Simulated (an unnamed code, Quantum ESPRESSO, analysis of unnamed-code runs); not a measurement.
**How Li2O (Fm-3m) screens a charge (Quantum ESPRESSO)**

Aim: the relaxed cell of Li2O (Fm-3m) and its electronic and static dielectric tensors, which screen a charged defect from its periodic copies.

Calculated with Quantum ESPRESSO 7.5; Quantum ESPRESSO plane-wave DFT, PBEsol, GBRV 1.5 PBEsol potentials.

## Step 1: Set-up

It takes space group Fm-3m (No. 225, cubic). Conventional cell: a = 4.654 Å, b = 4.654 Å, c = 4.654 Å, α = 90.00°, β = 90.00°, γ = 90.00°. Nearest to Li lie 4 O at 2.02 Å. O has 8 Li at 2.02 Å nearest. Farther neighbours and most contacts between anions are not listed.

## Step 2: Relaxing cell and atoms

Linear response needs a structure at rest, so cell and atoms are relaxed first, and a last SCF run takes the basis of the final cell.

The input, pw.in:

```
&CONTROL
  calculation = 'vc-relax'
  prefix = 'pwscf'
  outdir = './tmp'
  pseudo_dir = './pseudo'
  tprnfor = .true.
  tstress = .true.
  disk_io = 'low'
  nstep = 70
  forc_conv_thr = 0.00019
  etot_conv_thr = 0.0001
/
&SYSTEM
  ibrav = 0
  nat = 3
  ntyp = 2
  ecutwfc = 40
  ecutrho = 324
  nbnd = 10
  occupations = 'fixed'
/
&ELECTRONS
  conv_thr = 3d-09
  electron_maxstep = 100
  mixing_beta = 0.5
/
&IONS
  ion_dynamics = 'bfgs'
/
&CELL
  press_conv_thr = 0.3
/
ATOMIC_SPECIES
Li     6.9400 li_pbesol_v1.4.uspp.F.UPF
O     15.9990 o_pbesol_v1.2.uspp.F.UPF
CELL_PARAMETERS angstrom
   0.0000000000    2.3268544000    2.3268544000
   2.3268544000    0.0000000000    2.3268544000
   2.3268544000    2.3268544000    0.0000000000
ATOMIC_POSITIONS crystal
Li     0.7500000000    0.7500000000    0.7500000000
Li     0.2500000000    0.2500000000    0.2500000000
O      0.0000000000    0.0000000000    0.0000000000
K_POINTS automatic
10 10 10 0 0 0
```

Command:

```sh
$ OMP_NUM_THREADS=1 mpirun -n 4 pw.x -nk 4 -in pw.in > pw.out
```

What it wrote:

```text
[shortened: banners, details of potentials and solvers, and blank lines are left out]
     Message from routine setup:
     using ibrav=0 with symmetry is DISCOURAGED, use correct ibrav instead
     K-points division:     npool     =       4
     G-vector sticks info
     bravais-lattice index     =            0
     lattice parameter (alat)  =       6.2185  a.u.
     unit-cell volume          =     170.0334 (a.u.)^3
     number of atoms/cell      =            3
     number of atomic types    =            2
     number of electrons       =        12.00
     number of Kohn-Sham states=           10
     kinetic-energy cutoff     =      40.0000  Ry
     charge density cutoff     =     324.0000  Ry
     scf convergence threshold =      3.0E-09
     mixing beta               =       0.5000
     number of iterations used =            8  plain     mixing
     energy convergence thresh.=      1.0E-04
     force convergence thresh. =      1.9E-04
     press convergence thresh. =      3.0E-01
     Exchange-correlation= SLA  PW   PSX  PSC
                           (   1   4  10   8   0   0   0)
     nstep                     =           70
     crystal axes: (cart. coord. in units of alat)
               a(1) = (   0.000000   0.707107   0.707107 )
               a(2) = (   0.707107   0.000000   0.707107 )
               a(3) = (   0.707107   0.707107   0.000000 )
     PseudoPot. # 1 for Li read from file:
     li_pbesol_v1.4.uspp.F.UPF
     Pseudo is Ultrasoft, Zval =  3.0
     PseudoPot. # 2 for O  read from file:
     o_pbesol_v1.2.uspp.F.UPF
     Pseudo is Ultrasoft + core correction, Zval =  6.0
[...]
atomic species   valence    mass     pseudopotential
     Li                3.00     6.94000     Li( 1.00)
     O                 6.00    15.99900     O ( 1.00)
     48 Sym. Ops., with inversion, found
     site n.     atom                  positions (alat units)
         1        Li     tau(   1) = (   1.0606602   1.0606602   1.0606602  )
         2        Li     tau(   2) = (   0.3535534   0.3535534   0.3535534  )
[...]
number of k points=    47
                       cart. coord. in units 2pi/alat
        k(    1) = (   0.0000000   0.0000000   0.0000000), wk =   0.0020000
        k(    2) = (   0.0707107   0.0707107  -0.0707107), wk =   0.0160000
[...]
Dense  grid:    16625 G-vectors     FFT dimensions: (  36,  36,  36)
     Smooth grid:     5817 G-vectors     FFT dimensions: (  25,  25,  25)
     starting charge      11.0984, renormalised to      12.0000
     Self-consistent Calculation
     iteration #  1     ecut=    40.00 Ry     beta= 0.50
     total energy              =     -61.23949207 Ry
     estimated scf accuracy    <       0.09672480 Ry
     iteration #  2     ecut=    40.00 Ry     beta= 0.50
[...]
total energy              =     -61.23246325 Ry
     estimated scf accuracy    <          7.4E-09 Ry
     iteration # 10     ecut=    40.00 Ry     beta= 0.50
[...]
k = 0.0000 0.0000 0.0000 (   725 PWs)   bands (ev):
   -39.8022 -39.4774 -12.7490   2.5229   2.5229   2.5229   7.5361  14.2408
    14.2408  14.2408
          k = 0.0707 0.0707-0.0707 (   728 PWs)   bands (ev):
   -39.7930 -39.4842 -12.7300   2.1814   2.4763   2.4763   7.8152  14.2498
    14.3829  14.3829
     [... the bands of further k-points are left out ...]
     highest occupied, lowest unoccupied level (ev):     2.5229    7.3271
!    total energy              =     -61.23246325 Ry
     estimated scf accuracy    <          3.8E-10 Ry
[...]
convergence has been achieved in  10 iterations
     Forces acting on atoms (cartesian axes, Ry/au):
     atom    1 type  1   force =     0.00000000    0.00000000   -0.00000000
     atom    2 type  1   force =     0.00000000   -0.00000000   -0.00000000
[...]
Total force =     0.000000     Total SCF correction =     0.000000
          total   stress  (Ry/bohr**3)                   (kbar)     P=      -35.65
  -0.00024233  -0.00000000  -0.00000000          -35.65       -0.00       -0.00
  -0.00000000  -0.00024233  -0.00000000           -0.00      -35.65       -0.00
[...]
number of scf cycles    =   1
     number of bfgs steps    =   0
     enthalpy           new  =     -61.2324632512 Ry
     new trust radius        =       0.0157997798 bohr
[...]
new unit-cell volume =    166.96172 a.u.^3 (    24.74117 Ang^3 )
[...]
CELL_PARAMETERS (angstrom)
  -0.000000000   2.312757516   2.312757516
   2.312757516  -0.000000000   2.312757516
[...]
ATOMIC_POSITIONS (crystal)
Li               0.7500000000        0.7500000000        0.7500000000
Li               0.2500000000        0.2500000000        0.2500000000
[...]
Self-consistent Calculation
[...]
k = 0.0000 0.0000 0.0000 (   725 PWs)   bands (ev):
[...]
k = 0.0718 0.0718-0.0718 (   728 PWs)   bands (ev):
[...]
[... the bands of further k-points are left out ...]
     highest occupied, lowest unoccupied level (ev):     2.8292    7.7187
!    total energy              =     -61.23344079 Ry
[...]
convergence has been achieved in   6 iterations
     Forces acting on atoms (cartesian axes, Ry/au):
[...]
Total force =     0.000000     Total SCF correction =     0.000000
          total   stress  (Ry/bohr**3)                   (kbar)     P=       -0.79
[...]
number of scf cycles    =   3
     number of bfgs steps    =   2
     enthalpy           old  =     -61.2330736048 Ry
     enthalpy           new  =     -61.2334407885 Ry
     CASE: enthalpy          _new < enthalpy          _old
     new trust radius        =       0.0008344484 bohr
[...]
new unit-cell volume =    162.26444 a.u.^3 (    24.04511 Ang^3 )
[...]
CELL_PARAMETERS (angstrom)
[...]
ATOMIC_POSITIONS (crystal)
[...]
Self-consistent Calculation
[...]
End of self-consistent calculation
          k = 0.0000 0.0000 0.0000 (   701 PWs)   bands (ev):
   -39.4003 -39.0233 -12.5100   2.8360   2.8360   2.8360   8.1909  14.8169
    14.8169  14.8169
          k = 0.0718 0.0718-0.0718 (   697 PWs)   bands (ev):
   -39.3895 -39.0311 -12.4909   2.4839   2.7865   2.7865   8.4659  14.8465
    14.9669  14.9669
     [... the bands of further k-points are left out ...]
     highest occupied, lowest unoccupied level (ev):     2.8360    7.7272
!    total energy              =     -61.23343354 Ry
[...]
The total energy is the sum of the following terms:
     one-electron contribution =     -24.67096654 Ry
     hartree contribution      =      15.04340835 Ry
     xc contribution           =     -14.07648072 Ry
     ewald contribution        =     -37.52939463 Ry
     convergence has been achieved in  18 iterations
     Forces acting on atoms (cartesian axes, Ry/au):
     atom    1 type  1   force =    -0.00000000    0.00000000   -0.00000000
     atom    2 type  1   force =     0.00000000   -0.00000000   -0.00000000
[...]
Total force =     0.000000     Total SCF correction =     0.000000
          total   stress  (Ry/bohr**3)                   (kbar)     P=       -0.23
  -0.00000153  -0.00000000  -0.00000000           -0.23       -0.00       -0.00
  -0.00000000  -0.00000153   0.00000000           -0.00       -0.23        0.00
[...]
JOB DONE.
```

Run time: 9.2 s. Hardware: 4 MPI ranks of AMD EPYC 7R43, shared host; peak memory 0.28 GiB.

The volume goes from 25.20 to 24.05 Å³, a change of -4.6 %.

## Step 3: Response to a field and to displacements

After an SCF run on the relaxed cell, ph.x solves the response to a uniform field (electronic tensor, Born charges) and to each displacement at the zone centre; dynmat.x imposes the sum rule and adds the polar modes' share, which gives the static tensor.

The input, pw.in:

```
&CONTROL
  calculation = 'scf'
  prefix = 'pwscf'
  outdir = './tmp'
  pseudo_dir = './pseudo'
  tprnfor = .true.
  disk_io = 'low'
/
&SYSTEM
  ibrav = 0
  nat = 3
  ntyp = 2
  ecutwfc = 40
  ecutrho = 324
  nbnd = 10
  occupations = 'fixed'
/
&ELECTRONS
  conv_thr = 3d-09
  electron_maxstep = 100
  mixing_beta = 0.5
/
ATOMIC_SPECIES
Li     6.9400 li_pbesol_v1.4.uspp.F.UPF
O     15.9990 o_pbesol_v1.2.uspp.F.UPF
CELL_PARAMETERS angstrom
   0.0000000000    2.2908619744    2.2908619744
   2.2908619744    0.0000000000    2.2908619744
   2.2908619744    2.2908619744    0.0000000000
ATOMIC_POSITIONS crystal
Li     0.7500000000    0.7500000000    0.7500000000
Li     0.2500000000    0.2500000000    0.2500000000
O      0.0000000000    0.0000000000    0.0000000000
K_POINTS automatic
8 8 8 0 0 0
```

The input, ph.in:

```
dielectric tensors
&INPUTPH
  prefix = 'pwscf'
  outdir = './tmp'
  tr2_ph = 1d-15
  epsil = .true.
  trans = .true.
  fildyn = 'dyn'
  alpha_mix(1) = 0.5
/
0.0 0.0 0.0
```

The input, dynmat.in:

```
&INPUT
  fildyn = 'dyn'
  asr = 'crystal'
  lperm = .true.
/
```

Command:

```sh
$ OMP_NUM_THREADS=1 mpirun -n 4 pw.x -nk 4 -in pw.in > pw.out
$ OMP_NUM_THREADS=1 mpirun -n 4 ph.x -nk 4 -in ph.in > ph.out
$ OMP_NUM_THREADS=1 dynmat.x -in dynmat.in > dynmat.out
```

What it wrote:

```text
[shortened: banners, details of potentials and solvers, and blank lines are left out]
[banner, memory and clock lines left out]
     ./tmp/pwscf.save/
     IMPORTANT: XC functional enforced from input :
     Exchange-correlation= PBESOL
                           (   1   4  10   8   0   0   0)
     Any further DFT definition will be discarded
     Please, verify this is what you really want
     G-vector sticks info
     Number and degeneracy of irreps per q-point
       N         xq(1)         xq(2)         xq(3)   N irreps
       1   0.000000000   0.000000000   0.000000000       3
        3   3   3
     Calculation of q =    0.0000000   0.0000000   0.0000000
     dielectric tensors
     bravais-lattice index     =            0
     lattice parameter (alat)  =       6.1223  a.u.
     unit-cell volume          =     162.2644 (a.u.)^3
     number of atoms/cell      =            3
     number of atomic types    =            2
     kinetic-energy cut-off    =      40.0000  Ry
     charge density cut-off    =     324.0000  Ry
     convergence threshold     =      1.0E-15
     beta                      =       0.5000
     number of iterations used =            4
     Exchange-correlation= PBESOL
                           (   1   4  10   8   0   0   0)
     crystal axes: (cart. coord. in units of alat)
               a(1) = (  0.0000  0.7071  0.7071 )
               a(2) = (  0.7071  0.0000  0.7071 )
               a(3) = (  0.7071  0.7071  0.0000 )
     Atoms inside the unit cell:
     site n.  atom      mass           positions (alat units)
        1  Li      6.9400   tau(    1) = (    1.06066    1.06066    1.06066  )
        2  Li      6.9400   tau(    2) = (    0.35355    0.35355    0.35355  )
        3  O      15.9990   tau(    3) = (    0.00000    0.00000    0.00000  )
     Computing dynamical matrix for
                    q = (   0.0000000   0.0000000   0.0000000 )
     49 Sym.Ops. (with q -> -q+G )
     G cutoff =  307.6174  (  16049 G-vectors)     FFT grid: ( 36, 36, 36)
     G cutoff =  151.9098  (   5577 G-vectors)  smooth grid: ( 25, 25, 25)
     number of k points=    29
                       cart. coord. in units 2pi/alat
        k(    1) = (   0.0000000   0.0000000   0.0000000), wk =   0.0039062
        k(    2) = (   0.0883883   0.0883883  -0.0883883), wk =   0.0312500
[...]
PseudoPot. # 1 for Li read from file:
     li_pbesol_v1.4.uspp.F.UPF
     Pseudo is Ultrasoft, Zval =  3.0
     PseudoPot. # 2 for O  read from file:
     o_pbesol_v1.2.uspp.F.UPF
     Pseudo is Ultrasoft + core correction, Zval =  6.0
[...]
Mode symmetry, O_h (m-3m)  point group:
     Electric field:
     Dielectric constant
     Born effective charges as d Force / d E
     Atomic displacements:
     There are    3 irreducible representations
     Representation     1      3 modes -  To be done
     Representation     2      3 modes -  To be done
     Representation     3      3 modes -  To be done
     Alpha used in Ewald sum =   2.8000
     Electric Fields Calculation
      thresh= 1.000E-02 alpha_mix =  0.500 |ddv_scf|^2 =  3.531E-08
      thresh= 1.879E-05 alpha_mix =  0.500 |ddv_scf|^2 =  5.179E-09
      thresh= 7.196E-06 alpha_mix =  0.500 |ddv_scf|^2 =  2.277E-10
      thresh= 1.509E-06 alpha_mix =  0.500 |ddv_scf|^2 =  1.241E-12
      thresh= 1.114E-07 alpha_mix =  0.500 |ddv_scf|^2 =  1.466E-14
      thresh= 1.211E-08 alpha_mix =  0.500 |ddv_scf|^2 =  3.173E-16
     End of electric fields calculation
          Dielectric constant in cartesian axis
          (       2.939619440      -0.000000000       0.000000000 )
          (       0.000000000       2.939619440      -0.000000000 )
          (      -0.000000000       0.000000000       2.939619440 )
          Effective charges (d Force / dE) in cartesian axis without acoustic sum rule applied (asr)
           atom    1  Li    Mean Z*:        0.89804
      Ex  (        0.89804       -0.00000       -0.00000 )
      Ey  (        0.00000        0.89804       -0.00000 )
[...]
0.00175       -0.00000       -0.00000
             -0.00000        0.00175       -0.00000
[...]
Effective charges (d Force / dE) in cartesian axis with asr applied:
           atom    1  Li    Mean Z*:        0.89746
      E*x (        0.89746       -0.00000        0.00000 )
      E*y (        0.00000        0.89746        0.00000 )
      E*z (       -0.00000        0.00000        0.89746 )
           atom    2  Li    Mean Z*:        0.89746
      E*x (        0.89746        0.00000        0.00000 )
      E*y (        0.00000        0.89746        0.00000 )
      E*z (        0.00000        0.00000        0.89746 )
           atom    3  O     Mean Z*:       -1.79491
      E*x (       -1.79491       -0.00000       -0.00000 )
      E*y (       -0.00000       -1.79491       -0.00000 )
      E*z (       -0.00000       -0.00000       -1.79491 )
     Representation #   1 modes #   1   2   3
     Self-consistent Calculation
[...]
Self-consistent Calculation
      thresh= 1.000E-02 alpha_mix =  0.500 |ddv_scf|^2 =  1.121E-07
      thresh= 3.348E-05 alpha_mix =  0.500 |ddv_scf|^2 =  2.160E-08
      thresh= 1.470E-05 alpha_mix =  0.500 |ddv_scf|^2 =  1.176E-10
      thresh= 1.084E-06 alpha_mix =  0.500 |ddv_scf|^2 =  3.213E-12
      thresh= 1.793E-07 alpha_mix =  0.500 |ddv_scf|^2 =  4.018E-14
      thresh= 2.005E-08 alpha_mix =  0.500 |ddv_scf|^2 =  1.563E-15
      thresh= 3.954E-09 alpha_mix =  0.500 |ddv_scf|^2 =  1.186E-17
     End of self-consistent calculation
     Convergence has been achieved
     Number of q in the star =    1
     List of q in the star:
          1   0.000000000   0.000000000   0.000000000
          Dielectric constant in cartesian axis
          (       2.939619440      -0.000000000       0.000000000 )
          (       0.000000000       2.939619440      -0.000000000 )
          (      -0.000000000       0.000000000       2.939619440 )
          Effective charges (d Force / dE) in cartesian axis without acoustic sum rule applied (asr)
           atom    1  Li    Mean Z*:        0.89804
      Ex  (        0.89804       -0.00000       -0.00000 )
      Ey  (        0.00000        0.89804       -0.00000 )
      Ez  (       -0.00000       -0.00000        0.89804 )
           atom    2  Li    Mean Z*:        0.89804
      Ex  (        0.89804       -0.00000       -0.00000 )
      Ey  (        0.00000        0.89804       -0.00000 )
      Ez  (       -0.00000       -0.00000        0.89804 )
           atom    3  O     Mean Z*:       -1.79433
      Ex  (       -1.79433       -0.00000       -0.00000 )
      Ey  (       -0.00000       -1.79433       -0.00000 )
      Ez  (       -0.00000       -0.00000       -1.79433 )
          Effective charges Sum: Mean:        0.00175
              0.00175       -0.00000       -0.00000
             -0.00000        0.00175       -0.00000
[...]
Effective charges (d Force / dE) in cartesian axis with asr applied:
           atom    1  Li    Mean Z*:        0.89746
      E*x (        0.89746       -0.00000        0.00000 )
      E*y (        0.00000        0.89746        0.00000 )
      E*z (       -0.00000        0.00000        0.89746 )
           atom    2  Li    Mean Z*:        0.89746
      E*x (        0.89746        0.00000        0.00000 )
      E*y (        0.00000        0.89746        0.00000 )
      E*z (        0.00000        0.00000        0.89746 )
           atom    3  O     Mean Z*:       -1.79491
      E*x (       -1.79491       -0.00000       -0.00000 )
      E*y (       -0.00000       -1.79491       -0.00000 )
      E*z (       -0.00000       -0.00000       -1.79491 )
     Diagonalizing the dynamical matrix
     q = (    0.000000000   0.000000000   0.000000000 )
 **************************************************************************
     freq (    1) =      -0.892021 [THz] =     -29.754618 [cm-1]
     freq (    2) =      -0.892021 [THz] =     -29.754618 [cm-1]
     freq (    3) =      -0.892021 [THz] =     -29.754618 [cm-1]
     freq (    4) =      13.307085 [THz] =     443.876566 [cm-1]
     freq (    5) =      13.307085 [THz] =     443.876566 [cm-1]
     freq (    6) =      13.307085 [THz] =     443.876566 [cm-1]
     freq (    7) =      16.005746 [THz] =     533.894224 [cm-1]
     freq (    8) =      16.005746 [THz] =     533.894224 [cm-1]
     freq (    9) =      16.005746 [THz] =     533.894224 [cm-1]
 **************************************************************************
     Mode symmetry, O_h (m-3m)  point group:
     freq (   1-   3) =        -29.8  [cm-1]   --> T_1u G_15  G_4- I
     freq (   4-   6) =        443.9  [cm-1]   --> T_1u G_15  G_4- I
     freq (   7-   9) =        533.9  [cm-1]   --> T_2g G_25' G_5+ R
     INITIALIZATION:
     DIELECTRIC CONSTANT AND EFFECTIVE CHARGES:
     DYNAMICAL MATRIX:
      Additional routines
```

The job ended after 27 s (4 MPI ranks; peak memory 0.31 GiB; 1.7 min of CPU time).

dynmat.x ends with

```
# mode   [cm-1]    [THz]      IR
    1     -0.00   -0.0000    0.0000
    2     -0.00   -0.0000    0.0000
    3      0.00    0.0000    0.0000
    4    444.66   13.3306   10.0009
    5    444.66   13.3306   10.0009
    6    444.66   13.3306   10.0009
    7    533.89   16.0057    0.0000
    8    533.89   16.0057    0.0000
    9    533.89   16.0057    0.0000

Electronic dielectric permittivity tensor (relative, adimensional)
         2.939619    0.000000   -0.000000
        -0.000000    2.939619    0.000000
         0.000000   -0.000000    2.939619

 ... with zone-center polar mode contributions
         7.426130   -0.000000    0.000000
        -0.000000    7.426130   -0.000000
         0.000000   -0.000000    7.426130
```

Electronic dielectric tensor:

```
2.94 0.00 0.00
0.00 2.94 0.00
0.00 0.00 2.94
```

Static dielectric tensor:

```
7.43 0.00 0.00
0.00 7.43 0.00
0.00 0.00 7.43
```

Optical modes at the zone centre without the long-range field (cm⁻¹): 445, 445, 445, 534, 534, 534.

## Step 4: Outcome

```
electronic dielectric constant, mean              : 2.94
static dielectric constant, mean                  : 7.43
lowest optical mode                               : 445 cm⁻¹
highest optical mode without the long-range field : 534 cm⁻¹
```

In words: The electrons alone screen by 2.94 on average and the ions raise this to 7.43, so the ions give 60 % of the static constant. All optical modes are real, so the cell is stable against zone-centre distortions; other wavevectors weren't tested. Before the sum rule the lowest modes stood at -30 cm⁻¹, a measure of the numerical error of soft modes. A semilocal functional tends to give too large an electronic constant, the mesh wasn't converged for it, and all is harmonic and at 0 K.

[Logs are printed without paths, hosts, clocks, repeated set-up lines and the standing remarks that a program may print on its own settings, such as how far it seeks lower states.]

[Hosts, paths, dates, database ids (printed as entryN), source tags and the programs' standing remarks are cut or masked in the printed files.]
